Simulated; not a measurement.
# Angle-resolved view of monolayer MgCl2

Wanted: the bands by layer, the work function or ionisation potential, and valence spectra of monolayer MgCl2.

Program: an electronic-structure code. Level of theory: DFT, PBEsol, plane-wave PAW, default files, scalar-relativistic. Results are calculated unless marked as measured.

## 1. The structure

The cell holds 3 atoms: 2 Cl and 1 Mg. Cell: a = 3.933 Å, b = 3.933 Å, c = 17.662 Å, α = 90.0°, β = 90.0°, γ = 90.0°. It derives from MgCl2. How the cell was made: sheets cut from a layered crystal; 1 sheet. Regions: L1, 1 atom (1 Cl); L2, 1 atom (1 Mg); L3, 1 atom (1 Cl). Vacuum lies along c.

## 2. Relaxing the atoms

Levels and vacuum steps follow bond lengths, so the atoms are relaxed first. A dispersion term is on.

input.yaml

```yaml
crystal:
  lattice:
    - [3.933483, 0.0, 0.0]
    - [0.0, 3.933483, 0.0]
    - [0.0, 0.0, 17.6619429046]
  atoms:
    - { symbol: Cl, position: [0.0, 0.5, 0.575358156] }
    - { symbol: Mg, position: [0.5, 0.5, 0.5] }
    - { symbol: Cl, position: [0.5, 0.0, 0.424641844] }
kpoints:
  mp_grid: { grid: [6, 6, 1] }
scf:
  occupations: { method: fermi_dirac, width: 0.02 }
  n_extra_bands: 8
hamiltonian:
  xc: pbesol
  pseudopotentials: { kind: paw }
  dispersion: d3bj
output:
  forces: true
  write_potential: true
  volumetric_format: []
relax:
  f_tol: 0.03
  max_steps: 45
```

Run with:

```console
> dft run input.yaml --threads 4 --pin off --max-ram 10240MiB --backend cpu --events-out ev --progress --plain --runs-dir out
```

Numbers of over 12 decimals in the logs are rounded to 6 here.

The program printed:

```text
scf.n_extra_bands = 8 over 12 filled bands (N_el = 24.0): the run solves 20 bands
Engine: dft, x86_64-unknown-linux-gnu
Pseudopotentials: kind: paw
Pseudopotential: Cl, paw, valence charge 7, recommended cutoff 420 eV (normal), Cl.paw
Pseudopotential: Mg, paw, valence charge 10, recommended cutoff 420 eV (normal), Mg.paw
Functional definition: PBEsol
  exchange = pbesol_x
  correlation = pbesol_c
Crystal: 3 atoms, lattice volume = 273.271 Å³
Basis set: ecut = 420 eV, 5379 PW (Γ), exchange–correlation on 54×54×240 points (8 copies of the dense FFT grid, shifted against one another)
Bands: 20, of which v1, the nominal top of the filled ones, is band 12 counted from 1 (11 counted from 0)
Symmetry: 8 space group operations
Space group: P-4m2 (ITA 115), of the structure as read, at distance tolerance 6.5e-5 Å
k-points: 10 of 36
Non-local potential: Cl, projectors of the file, l = 0: 2, l = 1: 2, l = 2: 2
Non-local potential: Mg, projectors of the file, l = 0: 3, l = 1: 2, l = 2: 1
PAW form: soft (Blöchl's): semilocal exchange-correlation on the pseudo side does not see the compensation charge
PAW frozen core: Cl, regenerated for the run's functional, and the local potential with it (the file was generated under x = pbe(κ = 0.804, μ = 0.219515), c = pbe(β = 0.066725))
PAW frozen core: Mg, regenerated for the run's functional, and the local potential with it (the file was generated under x = pbe(κ = 0.804, μ = 0.219515), c = pbe(β = 0.066725))
PAW one-centre angular grid: Cl, 110 points (default); XC on 64 Gauss nodes
PAW one-centre angular grid: Mg, 110 points (default); XC on 64 Gauss nodes
Initial density: superposition of atomic densities (neutral atoms: chi_scale 0, normalization atom), corrected by the library's trained network
Initial wavefunctions: pseudopotential atomic-orbital guess
Functional: x = pbesol(κ = 0.804, μ = 0.123457), c = pbesol(β = 0.046)
SCF iter   1: F=—  HF=-4039.144046 eV  |F-HF|=—  |Δ(HF+E_count)|=         —  Δρ=1.47e-3  dr2=8.40e-3  ethr=1.77e-3  ⟨swp⟩=8.2  Hψ=1288  notcnv=0  defer=2
preconditioner: auto → Resta (q_TF=auto, 1.819 Å⁻¹)  ε∞=1.5  [insulator: Δε(μ)=5.160 eV  Ē_g=12.967 eV  σ=0.020 eV  W_gap=1.00  n_scr=30 (ndim 8)  ℏωp=9.0 eV  f_vac=0.676  D(μ)=0.00/eV (n_scr^D=0)  ε∞_Penn≈1.5  vacuum switching on, ρ_ref=1.2e-2 e/Å³]
SCF iter   2: F=—  HF=-4039.143607 eV  |F-HF|=—  |Δ(HF+E_count)|=   4.39e-4  Δρ=5.08e-4  dr2=8.19e-4  ethr=3.50e-5  ⟨swp⟩=2.8  Hψ=411  notcnv=0  defer=31
SCF iter   3: F=—  HF=-4039.144289 eV  |F-HF|=—  |Δ(HF+E_count)|=   6.82e-4  Δρ=1.73e-4  dr2=8.33e-5  ethr=3.41e-6  ⟨swp⟩=3.1  Hψ=316  notcnv=0  defer=31
SCF iter   4: F=—  HF=-4039.144433 eV  |F-HF|=—  |Δ(HF+E_count)|=   1.44e-4  Δρ=5.63e-5  dr2=1.14e-5  ethr=9.38e-8  ⟨swp⟩=9.0  Hψ=1421  notcnv=0
iter 5 did not close the SCF: its close was put off for the readings that it lacked (scf_convergence_deferred on its scf_iter line)
SCF iter   5: F=-4039.144466 eV  HF=-4039.144466 eV  |F-HF|=3.52e-7  |Δ(HF+E_count)|=   3.34e-5  Δρ=8.85e-6  dr2=2.43e-7  ethr=4.76e-8  ⟨swp⟩=2.6  Hψ=288  notcnv=0  defer=31
SCF iter   6: F=-4039.144466 eV  HF=-4039.144466 eV  |F-HF|=2.43e-8  |Δ(HF+E_count)|=   4.21e-7  Δρ=2.36e-6  dr2=1.09e-8  ethr=1.01e-9  ⟨swp⟩=7.0  Hψ=1122  notcnv=0
SCF 1 converged in 6 iterations: F = -4039.144466 eV  dr2 = 1.09e-8
  greatest PAW one-centre occupation: 1.000 electrons in one spin orbital (limit 2), on the Mg atom at site 1 (counted from 0), in its partial waves of l = 0
relax step   1: F+E_penalty+E_count = -4039.14446635 eV  Δ(F+E_penalty+E_count) = +0.000e0 eV  max|allowed force component| = 1.305e-1 eV/Å  Δτ_max = 0.0000 Å  (6 SCF iters, dr2 threshold 2.25e-5 eV, accepted)
Initial density: handed on by an earlier stage of this run
Initial wavefunctions: those handed on with the density
iter 1 solved again at ethr=3.66e-6 eV; its pass at ethr=3.10e-3 eV (dr2=8.78e-4 eV) is discarded
SCF iter   1: F=—  HF=-4039.147762 eV  |F-HF|=—  |Δ(HF+E_count)|=         —  Δρ=3.91e-4  dr2=9.71e-4  ethr=3.66e-6  ⟨swp⟩=2.4  Hψ=763  notcnv=0  defer=31
preconditioner: auto → Resta (q_TF=auto, 1.819 Å⁻¹)  ε∞=1.5  [insulator: Δε(μ)=5.242 eV  Ē_g=13.015 eV  σ=0.020 eV  W_gap=1.00  n_scr=30 (ndim 8)  ℏωp=9.0 eV  f_vac=0.681  D(μ)=0.00/eV (n_scr^D=0)  ε∞_Penn≈1.5  vacuum switching on, ρ_ref=1.2e-2 e/Å³]
SCF iter   2: F=—  HF=-4039.147461 eV  |F-HF|=—  |Δ(HF+E_count)|=   3.01e-4  Δρ=1.78e-4  dr2=5.45e-5  ethr=3.66e-6  ⟨swp⟩=2.0  Hψ=244  notcnv=0  defer=31
SCF iter   3: F=—  HF=-4039.147451 eV  |F-HF|=—  |Δ(HF+E_count)|=   9.87e-6  Δρ=7.15e-5  dr2=9.92e-6  ethr=2.27e-7  ⟨swp⟩=2.3  Hψ=253  notcnv=0  defer=31
SCF iter   4: F=-4039.147451 eV  HF=-4039.147451 eV  |F-HF|=7.21e-8  |Δ(HF+E_count)|=   5.79e-7  Δρ=8.75e-6  dr2=1.29e-7  ethr=4.44e-9  ⟨swp⟩=8.3  Hψ=1211  notcnv=0
SCF 2 converged in 4 iterations: F = -4039.147451 eV  dr2 = 1.29e-7
relax step   2: F+E_penalty+E_count = -4039.14745063 eV  Δ(F+E_penalty+E_count) = -2.984e-3 eV  max|allowed force component| = 4.571e-2 eV/Å  Δτ_max = 0.0169 Å  (4 SCF iters, dr2 threshold 1.06e-6 eV, accepted)
SCF iter   1: F=—  HF=-4039.147905 eV  |F-HF|=—  |Δ(HF+E_count)|=         —  Δρ=2.09e-4  dr2=2.67e-4  ethr=1.15e-5  ⟨swp⟩=3.2  Hψ=518  notcnv=0  defer=31
preconditioner: auto → Resta (q_TF=auto, 1.819 Å⁻¹)  ε∞=1.5  [insulator: Δε(μ)=5.271 eV  Ē_g=13.029 eV  σ=0.020 eV  W_gap=1.00  n_scr=30 (ndim 8)  ℏωp=9.0 eV  f_vac=0.682  D(μ)=0.00/eV (n_scr^D=0)  ε∞_Penn≈1.5  vacuum switching on, ρ_ref=1.2e-2 e/Å³]
SCF iter   2: F=—  HF=-4039.147818 eV  |F-HF|=—  |Δ(HF+E_count)|=   8.69e-5  Δρ=9.52e-5  dr2=1.59e-5  ethr=1.11e-6  ⟨swp⟩=2.1  Hψ=325  notcnv=0  defer=31
SCF iter   3: F=—  HF=-4039.147866 eV  |F-HF|=—  |Δ(HF+E_count)|=   4.82e-5  Δρ=3.69e-5  dr2=2.76e-6  ethr=6.63e-8  ⟨swp⟩=2.6  Hψ=240  notcnv=0  defer=31
SCF iter   4: F=-4039.147866 eV  HF=-4039.147866 eV  |F-HF|=2.12e-8  |Δ(HF+E_count)|=   7.16e-9  Δρ=5.07e-6  dr2=4.91e-8  ethr=4.17e-10  ⟨swp⟩=7.9  Hψ=1142  notcnv=0
SCF 3 converged in 4 iterations: F = -4039.147866 eV  dr2 = 4.91e-8
relax step   3: F+E_penalty+E_count = -4039.14786622 eV  Δ(F+E_penalty+E_count) = -4.156e-4 eV  max|allowed force component| = 2.522e-4 eV/Å  Δτ_max = 0.0090 Å  (4 SCF iters, accepted)
NSCF: frozen V_eff on 10 k-points
the band table was solved once a step of the walk had ended and its energy, with any forces and stress, was formed, with the checks that follow a solve (1753 applications of the Hamiltonian). They found nothing against the state; the energy, forces and stress were not computed again (output.eigenvalues in the input reference)
WARN: The output density's exchange-correlation potential varies sharply where the density is thin. Do not read a vacuum level from v_tot or v_xc, or from such a field of the output density. On a cell that repeats whose density bears no net charge and no dipole along the vacuum's axis use v_es (v_loc + v_h of the components); under efield.dipole_correction with no amplitude use v_es + v_field, which holds any externa [...]
SCF converged after 4 iterations
Free energy (F): -4039.147866 eV
Harris-Foulkes:  -4039.147866 eV  (|F-HF|=2.12e-8)
Internal energy: -4039.147866 eV  (E = F + TS)
E sigma→0 (E₀):  -4039.147866 eV
Fermi energy:    -2.909727 eV
--- Per-component energies (eV) ---
  E_band       = -583.402246
  E_kinetic    = 397.891700
  E_local      = -8432.000711  (includes V_loc(G=0)·N_el)
  E_nonlocal   = 153.807651
  E_hartree    = 3799.020615
  E_xc         = -240.354999
  E_vxc        = -279.506527  (∫ρ·V_xc dr)
  E_paw        = -1565.047029  (= ΣΔE_a)
  E_vpaw       = -21.638859  (= ΣTr[D̂ρ^β])
  E_aug_tail   = 0.000182  (compensation charges beyond the density's cutoff)
  E_ewald      = 1847.590324
  E_disp       = -0.271327  (pairwise vdW)
  E_core_change = 0.215726  (= ΣΔE_core)
  E_smearing   = -0.000000  (= −TS)
  E_closure    = 0.000000  (closes the sum)
  Σ components = -4039.147866   (vs F -4039.147866, Δ=0.00e0)
--- Forces (eV/Å), atoms counted from 1 ---
  atom   1  Cl     0.00000000     0.00000000    -0.00025218
  atom   2  Mg     0.00000000     0.00000000     0.00000000
  atom   3  Cl     0.00000000     0.00000000     0.00025218
  max |Σ_I F_I| component: 5.25e-27 eV/Å
--- Band table (eV; the first three rows and the last of 10) ---
  k-point 0: bands = [... 8 lower, -6.8581, -6.1936, -5.6372, -5.6372, -0.2859, 0.8650, 2.3213, 2.3296, ... 4 higher]
  k-point 1: bands = [... 8 lower, -6.8208, -6.2152, -5.7925, -5.6177, 0.1948, 1.2778, 2.5292, 2.5877, ... 4 higher]
  k-point 2: bands = [... 8 lower, -6.7433, -6.3712, -5.9252, -5.5794, 0.9824, 2.1944, 3.0235, 3.2590, ... 4 higher]
  k-point 9: bands = [... 8 lower, -6.8607, -6.4678, -6.4678, -5.9845, 1.4814, 1.4814, 2.8819, 4.0697, ... 4 higher]
--- Relaxed structure (3 steps of the walk, 3 accepted, 0 SCFs on fresh bases) ---
  F+E_penalty+E_count = -4039.14786622 eV   max|allowed force component| = 2.522e-4 eV/Å
  atoms:
    - { symbol: Cl, position: [0, 0.5, 0.573891] }
    - { symbol: Mg, position: [0.5, 0.5, 0.500000] }
    - { symbol: Cl, position: [0.5, 0.0, 0.426109] }
```

Wall time 2.4 s (4 threads of Intel Xeon Platinum 8488C (Sapphire Rapids), shared host); peak memory 0.54 GiB; 8.4 s of CPU time.

The steps of the relaxation:

```tsv
step	energy less that of the first step (eV)	largest force component (eV/Å)
1	0.0000	0.1305
2	-0.0030	0.0457
3	-0.0034	0.0003
```

Forces are held to the 8 operations that the run works with; a distortion that breaks them can't arise in this run.

The atoms that moved most (Å):

```tsv
atom	dx	dy	dz	length
Cl1	0.000	0.000	-0.026	0.026
Cl3	0.000	0.000	0.026	0.026
```

The relaxed structure:

```xyz
3
Lattice="3.9335 0.0000 0.0000 0.0000 3.9335 0.0000 0.0000 0.0000 17.6619" Properties=species:S:1:pos:R:3
Cl    0.0000    1.9667   10.1360
Mg    1.9667    1.9667    8.8310
Cl    1.9667    0.0000    7.5259
```

Numbers from this step:

* free energy: -4039.1479 eV
* Fermi energy: -2.910 eV
* symmetry operations: 8
* gap on the k-mesh: 5.275 eV
* ionisation potential, upper face: 8.046 eV
* upper vacuum level less the lowest empty level (Kohn–Sham affinity): 2.771 eV
* ionisation potential, lower face: 8.046 eV

The relaxation ends 1.1 meV an atom lower, with a largest force component of 2.5e-4 eV/Å.

## 3. Layer-resolved bands, DOS and potential

The main run: bands along the zone's path, the projected DOS and the planar potential.

input.yaml

```yaml
crystal:
  lattice:
    - [3.933483, 0.0, 0.0]
    - [0.0, 3.933483, 0.0]
    - [0.0, 0.0, 17.6619429046]
  atoms:
    - { symbol: Cl, position: [0.0, 0.5, 0.5738909493] }
    - { symbol: Mg, position: [0.5, 0.5, 0.5] }
    - { symbol: Cl, position: [0.5, 0.0, 0.4261090507] }
kpoints:
  mp_grid: { grid: [8, 8, 1] }
scf:
  occupations: { method: fermi_dirac, width: 0.02 }
  n_extra_bands: 8
hamiltonian:
  xc: pbesol
  pseudopotentials: { kind: paw }
output:
  forces: true
  write_potential: true
  volumetric_format: []
  efg: { contact_densities: true }
  dos:
    projected: true
    de: 0.05
    e_range: [-30, 12]
    method: { smearing: { sigma: 0.12, scheme: gaussian } }
  eigenstates:
    kpoints:
      - [0.5, 0.5, 0.0]
      - [0.475, 0.475, 0.0]
      - [0.45, 0.45, 0.0]
      - [0.425, 0.425, 0.0]
      - [0.4, 0.4, 0.0]
      - [0.375, 0.375, 0.0]
      # [... 40 more points ...]
      - [0.5, 0.42857143, 0.0]
      - [0.5, 0.46428571, 0.0]
    e_range: [-8.0, 6.0]
    unfold:
      supercell_matrix: [[1, 0, 0], [0, 1, 0], [0, 0, 1]]
      layers:
        axis: 3
        edges: [0.199633, 0.444581, 0.466029, 0.533971, 0.555418, 0.800367]
```

The program printed:

```text
[...]
Crystal: 3 atoms, lattice volume = 273.271 Å³
Basis set: ecut = 420 eV, 5379 PW (Γ), exchange–correlation on 54×54×240 points (8 copies of the dense FFT grid, shifted against one another)
Bands: 20, of which v1, the nominal top of the filled ones, is band 12 counted from 1 (11 counted from 0)
Symmetry: 8 space group operations
[...]
k-points: 15 of 64
[...]
SCF iter   1: F=—  HF=-4038.876515 eV  |F-HF|=—  |Δ(HF+E_count)|=         —  Δρ=1.49e-3  dr2=8.62e-3  ethr=1.77e-3  ⟨swp⟩=8.3  Hψ=1959  notcnv=0
[...]
SCF iter   6: F=-4038.876559 eV  HF=-4038.876559 eV  |F-HF|=2.36e-8  |Δ(HF+E_count)|=   3.76e-7  Δρ=2.49e-6  dr2=1.26e-8  ethr=4.17e-10  ⟨swp⟩=16.8  Hψ=2458  notcnv=0
SCF 1 converged in 6 iterations: F = -4038.876559 eV  dr2 = 1.26e-8
[...]
NSCF: frozen V_eff on 48 k-points
[...]
SCF converged after 6 iterations
Free energy (F): -4038.876559 eV
[...]
Internal energy: -4038.876559 eV  (E = F + TS)
E sigma→0 (E₀):  -4038.876559 eV
Fermi energy:    -2.906459 eV
[...]
--- Forces (eV/Å), atoms counted from 1 ---
  atom   1  Cl     0.00000000     0.00000000     0.01681019
  atom   2  Mg     0.00000000     0.00000000     0.00000000
  atom   3  Cl    -0.00000000     0.00000000    -0.01681019
  max |Σ_I F_I| component: 6.06e-28 eV/Å
--- PAW observables at the nuclei: V_zz in 10²¹ V/m², potentials from the cell's mean, atoms counted from 1 ---
  atom   1  Cl V_zz =    +8.018561   η = 0.8733   by run symmetry: allowed
            electrostatic potential = -1765.508795 V   contact ρ = 24016.036840 e/Å³
  atom   2  Mg V_zz =    +0.692172   η = 0.0000   by run symmetry: allowed
            electrostatic potential = -1089.984708 V   contact ρ = 7762.529376 e/Å³
  atom   3  Cl V_zz =    +8.018561   η = 0.8733   by run symmetry: allowed
            electrostatic potential = -1765.508795 V   contact ρ = 24016.036840 e/Å³
--- Band table (eV; the first three rows and the last of 15) ---
  k-point 0: bands = [... 8 lower, -6.8582, -6.1937, -5.6373, -5.6373, -0.2859, 0.8651, 2.3206, 2.3296, ... 4 higher]
  k-point 1: bands = [... 8 lower, -6.8364, -6.1916, -5.7404, -5.6258, 0.0046, 1.1046, 2.4395, 2.4758, ... 4 higher]
  k-point 2: bands = [... 8 lower, -6.7826, -6.3057, -5.8702, -5.5985, 0.6116, 1.7148, 2.7624, 2.8926, ... 4 higher]
  k-point 14: bands = [... 8 lower, -6.8608, -6.4678, -6.4678, -5.9845, 1.4815, 1.4815, 2.8819, 4.0698, ... 4 higher]
```

Run time: 4.8 s. Hardware: 4 threads; peak memory 0.6 GiB; 18 s of CPU time.

The column dr2 measures how far the density is from self-consistency, as an energy; F and HF (Harris–Foulkes) agree once it is small.

This step gave:

| Item | Value |
| --- | --- |
| free energy | -4038.8766 eV |
| Fermi energy | -2.906 eV |
| zero of energy | valence-band maximum |
| share of occupied states in no projected shell | 0.0085 of the occupied states in the window |

A(k,E), total over k along the path and E. Zero: valence-band maximum.

Ten even steps from '_' (0.03 eV⁻¹) to '@' (2.64 eV⁻¹), each cell a mean:
```
....::==**======::--++######**--::--==::..__..--##%%++::....
######++----==::==--..........--==::..::::::----..::++######
::....______..----::==========--::------::::..________....::
________________::--::......::----..________________________
__________________..--======--..____________________________
________________________..__________________________________
____________________________________________________________
____________________________________________________________
____________________________________________________________
____________________________________________________________
____________________________________________________________
____________________________________________________________
______________................................______________
::::----====++++**##%%%%%%%%%%%%####**********++++==----::::
@@@@@@@@@@@@@@@@%%################%%%%%%%%%%%%@@@@@@@@@@@@@@
@@@@@@%%%%########%%@@@@@@@@@@%%%%%%%%##############%%@@@@@@
++++++++******##%%####********##**============++++****++++++
::::----======--::..............--====----------------::::::
------::....________________________..::::::::::::::--------
____________________________________________________________
____________________________________________________________
____________________________________________________________
```
Columns: k along the path (Å⁻¹) from 0 to 2.73; rows upwards: E (eV) from -5.05 to 7.99.

A(k,E), top over k along the path and E. Zero: valence-band maximum.

Ten even steps from '0' (0.01 eV⁻¹) to '9' (0.94 eV⁻¹), each cell a mean:
```
111343342345654325620002564111
666433324311111353100011114666
110000132234344311100000000011
000000002321111210000000000000
000000000123332100000000000000
000000000000000000000000000000
000000000000000000000000000000
000000000000000000000000000000
000000000000000000000000000000
000000000000000000000000000000
000000000000000000000000000000
000000000000000000000000000000
000000011111111111112111100000
223344556889999999999998754322
888888988766665555555567899988
888776666788987543322223346788
555555667665556764333322233455
222344432111111246654444443222
332211000000000001134444333333
000000000000000000000000000000
000000000000000000000000000000
000000000000000000000000000000
```
Columns: k along the path (Å⁻¹) from 0 to 2.73; rows upwards: E (eV) from -5.05 to 7.99.

A(k,E), middle over k along the path and E. Zero: valence-band maximum.

Values in eV⁻¹, 12 rows by 16 columns, each cell a mean:
```
0.288 0.343 0.327 0.195 0.110 0.063 0.055 0.058 0.092 0.131 0.111 0.126 0.255 0.398 0.352 0.288
0.122 0.064 0.036 0.084 0.154 0.119 0.105 0.109 0.138 0.157 0.144 0.116 0.044 0.030 0.061 0.121
0.014 0.012 0.010 0.010 0.030 0.121 0.143 0.138 0.073 0.018 0.011 0.010 0.009 0.010 0.012 0.014
0.007 0.007 0.006 0.005 0.007 0.011 0.017 0.014 0.009 0.006 0.005 0.005 0.006 0.006 0.007 0.007
0.006 0.006 0.006 0.005 0.006 0.006 0.007 0.007 0.006 0.006 0.005 0.005 0.005 0.006 0.006 0.006
0.008 0.008 0.008 0.008 0.008 0.008 0.009 0.009 0.008 0.008 0.008 0.008 0.008 0.008 0.008 0.008
0.017 0.018 0.019 0.021 0.022 0.024 0.025 0.025 0.024 0.024 0.024 0.024 0.022 0.019 0.018 0.017
0.152 0.164 0.184 0.211 0.229 0.237 0.238 0.237 0.229 0.220 0.225 0.229 0.226 0.203 0.168 0.152
0.458 0.435 0.396 0.359 0.344 0.358 0.369 0.362 0.344 0.346 0.337 0.333 0.351 0.389 0.433 0.458
0.132 0.153 0.177 0.186 0.176 0.149 0.134 0.142 0.170 0.173 0.164 0.159 0.155 0.153 0.147 0.132
0.061 0.045 0.029 0.020 0.016 0.014 0.014 0.014 0.016 0.022 0.036 0.043 0.041 0.040 0.048 0.061
0.009 0.008 0.007 0.007 0.006 0.006 0.006 0.006 0.006 0.007 0.007 0.008 0.008 0.008 0.008 0.009
```
Columns: k along the path (Å⁻¹) from 0 to 2.73; rows upwards: E (eV) from -5.05 to 7.99.

Peaks of A(k,E) at the labelled points: for each region the eleven nearest the zero at most, each over 6 % of that point's highest, and the highest may be left out; weight and spread sum the levels within three half widths or 0.3 eV, so near peaks share levels. Peaks of the spectral function, the first 40 of 54 rows:

```tsv
point	weight on	E (eV)	A (1/eV)	weight near the peak	rms spread of levels (eV)
M	total	-2.87	1.712	1	0
M	total	-1.75	2.097	2	0.234
M	total	-1.27	2.631	4	0.355
M	total	-0.91	3.843	4	0.311
M	total	-0.45	2.208	3	0.228
M	total	7.03	3.215	2	0
M	top	-2.87	0.539	0.313	0
M	top	-1.75	0.756	0.711	0.234
M	top	-1.29	0.851	1.26	0.363
M	top	-0.91	1.111	1.278	0.332
M	top	-0.45	0.802	0.942	0.238
M	top	7.03	0.905	0.564	0
M	middle	-2.87	0.273	0.161	0
M	middle	-0.91	0.909	0.716	0.209
M	middle	7.03	0.724	0.447	0
Γ	total	-1.77	2.166	3	0.229
Γ	total	-1.31	3.63	3	0.229
Γ	total	-0.63	2.272	3	0.262
Γ	total	-0.09	3.476	3	0.262
Γ	total	5.27	1.667	1	0
Γ	total	6.43	1.701	1	0
Γ	total	7.89	3.219	2	0.004
Γ	top	-1.75	0.631	0.962	0.219
Γ	top	-1.31	1.231	0.962	0.219
Γ	top	-0.63	0.691	1.037	0.247
Γ	top	-0.09	1.29	1.037	0.247
Γ	top	5.27	0.498	0.297	0
Γ	top	6.43	0.582	0.345	0
Γ	top	7.89	0.936	0.581	0.004
Γ	middle	-1.77	0.55	0.529	0.24
Γ	middle	-1.31	0.465	0.529	0.24
Γ	middle	-0.63	0.434	0.366	0.269
Γ	middle	-0.09	0.277	0.366	0.269
Γ	middle	5.27	0.307	0.188	0
Γ	middle	6.43	0.211	0.125	0
Γ	middle	7.87	0.12	0.071	0.004
X	total	-2.75	1.705	1	0
X	total	-1.65	2.009	2	0.253
X	total	-1.13	2.405	3	0.351
X	total	-0.79	2.564	3	0.287
```

[end of part 1 of 2]

[Logs are printed without paths, hosts, clocks, repeated set-up lines and the standing remarks that a program may print on its own settings, such as how far it seeks lower states.]

[Hosts, paths, dates, database ids (printed as entryN), source tags and the programs' standing remarks are cut or masked in the printed files.]

[Maps of the electrostatic potential energy from the program leave out the sawtooth potential of an applied field or a dipole correction, so their vacuum need not be flat; work functions include it.]
